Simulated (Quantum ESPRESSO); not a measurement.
# Magnetic state of NiS from several starts, part 3 of 3

A self-consistent run ends on one state, which hangs on the start. Several orders of NiS are started in Quantum ESPRESSO and their energies compared.

Quantum ESPRESSO 7.5; PBE with U = 6 eV on Ni d (ortho-atomic projectors); plane waves with GBRV 1.5 PBE potentials, no spin-orbit coupling.

So far, absolute magnetization (μB): step 2 (run 1, typed as ferro ++) 3.91.

The database entry behind the starting cell differs from later determinations by our own check (about 0.4 % short), so it need not match the best structure at ambient conditions.

### Step 6. Run 5 (antiferro +−)

File pw.in:

```
&CONTROL
  calculation = 'scf'
  prefix = 'pwscf'
  outdir = './tmp'
  pseudo_dir = './pseudo'
  disk_io = 'nowf'
/
&SYSTEM
  ibrav = 0
  celldm(1) = 8
  nat = 4
  ntyp = 3
  ecutwfc = 40
  ecutrho = 280
  nbnd = 33
  occupations = 'smearing'
  smearing = 'fd'
  degauss = 0.00367493
  nspin = 2
  starting_magnetization(1) = 0.1111
  starting_magnetization(2) = -0.1111
  starting_magnetization(3) = 0
/
&ELECTRONS
  conv_thr = 8d-09
  electron_maxstep = 150
  mixing_beta = 0.3
/
ATOMIC_SPECIES
Ni1    58.6934 ni_pbe_v1.4.uspp.F.UPF
Ni2    58.6934 ni_pbe_v1.4.uspp.F.UPF
S      32.0600 s_pbe_v1.4.uspp.F.UPF
CELL_PARAMETERS alat
   0.8090389971054    0.0000000000000    0.0000000000000
  -0.4045194985527    0.7006483241546    0.0000000000000
   0.0000000000000    0.0000000000000    1.2613921881877
ATOMIC_POSITIONS crystal
Ni1     0.0000000000    0.0000000000    0.0000000000
Ni2     0.0000000000    0.0000000000    0.5000000000
S       0.3333333333    0.6666666667    0.2500000000
S       0.6666666667    0.3333333333    0.7500000000
K_POINTS automatic
8 8 4 0 0 0
HUBBARD {ortho-atomic}
U Ni1-3d 6.0000
U Ni2-3d 6.0000
```

The run is started by

```bash
OMP_NUM_THREADS=1 mpirun -n 4 pw.x -nk 4 -in pw.in > pw.out
```

Log:

```text
     [... lines left out ...]
Program PWSCF v.7.5 starts
     [... lines left out ...]
     number of atoms/cell      =            4
     [... lines left out ...]
     number of electrons       =        48.00
     number of Kohn-Sham states=           33
     kinetic-energy cutoff     =      40.0000  Ry
     charge density cutoff     =     280.0000  Ry
     scf convergence threshold =      8.0E-09
     [... lines left out ...]
     12 Sym. Ops., with inversion, found
     [... lines left out ...]
     number of k points=    35  Fermi-Dirac smearing, width (Ry)=  0.0037
     [... lines left out ...]
     iteration # 21     ecut=    40.00 Ry     beta= 0.30
     [... lines left out ...]
     Magnetic moment per site  (integrated on atomic sphere of radius R)
     atom   1 (R=0.232)  charge= 16.3543  magn=  1.3826
     atom   2 (R=0.232)  charge= 16.3543  magn= -1.3826
     atom   3 (R=0.232)  charge=  4.1405  magn= -0.0000
     atom   4 (R=0.232)  charge=  4.1405  magn= -0.0000
     [... lines left out ...]
     Tr[ns(  1)] (up, down, total) =   4.92256  3.53571  8.45828
     [... lines left out ...]
     Tr[ns(  2)] (up, down, total) =   3.53572  4.92256  8.45829
     [... lines left out ...]
     the Fermi energy is    13.0907 ev
!    total energy              =    -734.49788504 Ry
     estimated scf accuracy    <          4.1E-09 Ry
     smearing contrib. (-TS)   =      -0.00000003 Ry
     [... lines left out ...]
     total magnetization       =     0.00 Bohr mag/cell
     absolute magnetization    =     3.14 Bohr mag/cell
     convergence has been achieved in  21 iterations
```

Elapsed: 36 s, on 4 MPI ranks of Arm Neoverse V2, shared host; peak memory 0.43 GiB; 2.4 min of CPU time.

Numbers from this step:

```
smearing term TS       : 3.47e-7 eV
magnetization          : 0 μB
absolute magnetization : 3.14 μB
final state            : antiferromagnetic
largest moment         : 1.383 μB
```

### Step 7. Run 6, typed as no spin polarisation

File pw.in:

```
&CONTROL
  calculation = 'scf'
  prefix = 'pwscf'
  outdir = './tmp'
  pseudo_dir = './pseudo'
  disk_io = 'nowf'
/
&SYSTEM
  ibrav = 0
  celldm(1) = 8
  nat = 4
  ntyp = 2
  ecutwfc = 40
  ecutrho = 280
  nbnd = 33
  occupations = 'smearing'
  smearing = 'fd'
  degauss = 0.00367493
/
&ELECTRONS
  conv_thr = 8d-09
  electron_maxstep = 150
  mixing_beta = 0.3
/
ATOMIC_SPECIES
Ni     58.6934 ni_pbe_v1.4.uspp.F.UPF
S      32.0600 s_pbe_v1.4.uspp.F.UPF
CELL_PARAMETERS alat
   0.8090389971054    0.0000000000000    0.0000000000000
  -0.4045194985527    0.7006483241546    0.0000000000000
   0.0000000000000    0.0000000000000    1.2613921881877
ATOMIC_POSITIONS crystal
Ni      0.0000000000    0.0000000000    0.0000000000
Ni      0.0000000000    0.0000000000    0.5000000000
S       0.3333333333    0.6666666667    0.2500000000
S       0.6666666667    0.3333333333    0.7500000000
K_POINTS automatic
8 8 4 0 0 0
HUBBARD {ortho-atomic}
U Ni-3d 6.0000
```

Log:

```text
     [... lines left out ...]
Program PWSCF v.7.5 starts
     [... lines left out ...]
     number of atoms/cell      =            4
     [... lines left out ...]
     number of electrons       =        48.00
     number of Kohn-Sham states=           33
     kinetic-energy cutoff     =      40.0000  Ry
     charge density cutoff     =     280.0000  Ry
     scf convergence threshold =      8.0E-09
     [... lines left out ...]
     24 Sym. Ops., with inversion, found (12 have fractional translation)
     [... lines left out ...]
     number of k points=    30  Fermi-Dirac smearing, width (Ry)=  0.0037
     [... lines left out ...]
     iteration # 17     ecut=    40.00 Ry     beta= 0.30
     [... lines left out ...]
     Tr[ns(  1)] =   8.79374
     [... lines left out ...]
     Tr[ns(  2)] =   8.79374
     [... lines left out ...]
     the Fermi energy is    12.5186 ev
!    total energy              =    -734.38608831 Ry
     estimated scf accuracy    <          6.0E-09 Ry
     smearing contrib. (-TS)   =      -0.00150414 Ry
     [... lines left out ...]
     convergence has been achieved in  17 iterations
```

The job ended after 14 s (4 MPI ranks; peak memory 0.35 GiB).

Numbers from this step:

```yaml
smearing_term_ts: 0.02046 eV
final_state: non-magnetic (no spin polarisation)
```

### Step 8. Energies of the orders

An order is kept where moments of 0.15 μB or more survive with the typed signs; meshes match where a doubled cell samples the same k points as the first cell.

Orders:

| start | final state | typed order kept | energy over the lowest (meV a seeded atom) | largest site moment (μB) | net moment (μB a cell of the first run) | mesh matched | CPU time (s) |
| --- | --- | --- | --- | --- | --- | --- | --- |
| ferro ++ | ferromagnetic | yes | 263.5 | 1.555 | 3.891 | yes | 156.3 |
| antiferro q=(0,1/2,0) +--+ | antiferromagnetic | yes | 110.8 | 1.467 | 0 | yes | 858.4 |
| antiferro q=(0,0,1/2) +-+- | antiferromagnetic | yes | 95.51 | 1.446 | 0 | yes | 394.2 |
| antiferro q=(0,1/2,0) +-+- | antiferromagnetic | yes | 121.2 | 1.426 | 0 | yes | 800.8 |
| antiferro +- | antiferromagnetic | yes | 0 | 1.383 | 0 | yes | 144.1 |
| no spin polarisation | non-magnetic | - | 760.5 | 0 | 0 | yes | 54.94 |

### Step 9. Occupations of the corrected shells in the lowest state

Occupations of the Hubbard shells:

| block | type | shell | spin | electrons | occupation numbers |
| --- | --- | --- | --- | --- | --- |
| 1 | Ni1 | 3d | up | 4.923 | 0.982 0.984 0.984 0.987 0.987 |
| 1 | Ni1 | 3d | down | 3.536 | 0.300 0.300 0.972 0.982 0.982 |
| 2 | Ni2 | 3d | up | 3.536 | 0.300 0.300 0.972 0.982 0.982 |
| 2 | Ni2 | 3d | down | 4.923 | 0.982 0.984 0.984 0.987 0.987 |

### Step 10. What came out

```json
{"lowest state found": "antiferromagnetic (from antiferro +-)", "largest site moment": "1.38 μB", "next state with moments": "antiferromagnetic, 95.5 meV a seeded atom higher", "state without moments (under the same U)": "761 meV a seeded atom higher"}
```

In words: Under a U the spinless run pays the Hubbard penalty of a partly filled shell, so its energy overstates what forming the moments gains. This is the lowest of 6 collinear or spinless starts, no proof of the ground state. In another run degenerate orbitals of a corrected shell are partly filled, so under the U its energy may be too high.

[Logs and program files are shortened in this print: banners, set-up blocks, solver, clock and traceback lines can be left out without a mark of their own.]

[Logs are printed without paths, hosts, clocks, repeated set-up lines and the standing remarks that a program may print on its own settings, such as how far it seeks lower states.]

[Hosts, paths, dates, database ids (printed as entryN), source tags and the programs' standing remarks are cut or masked in the printed files.]

[Where a cell is said to come from a database of computed structures, the database is the Materials Project.]
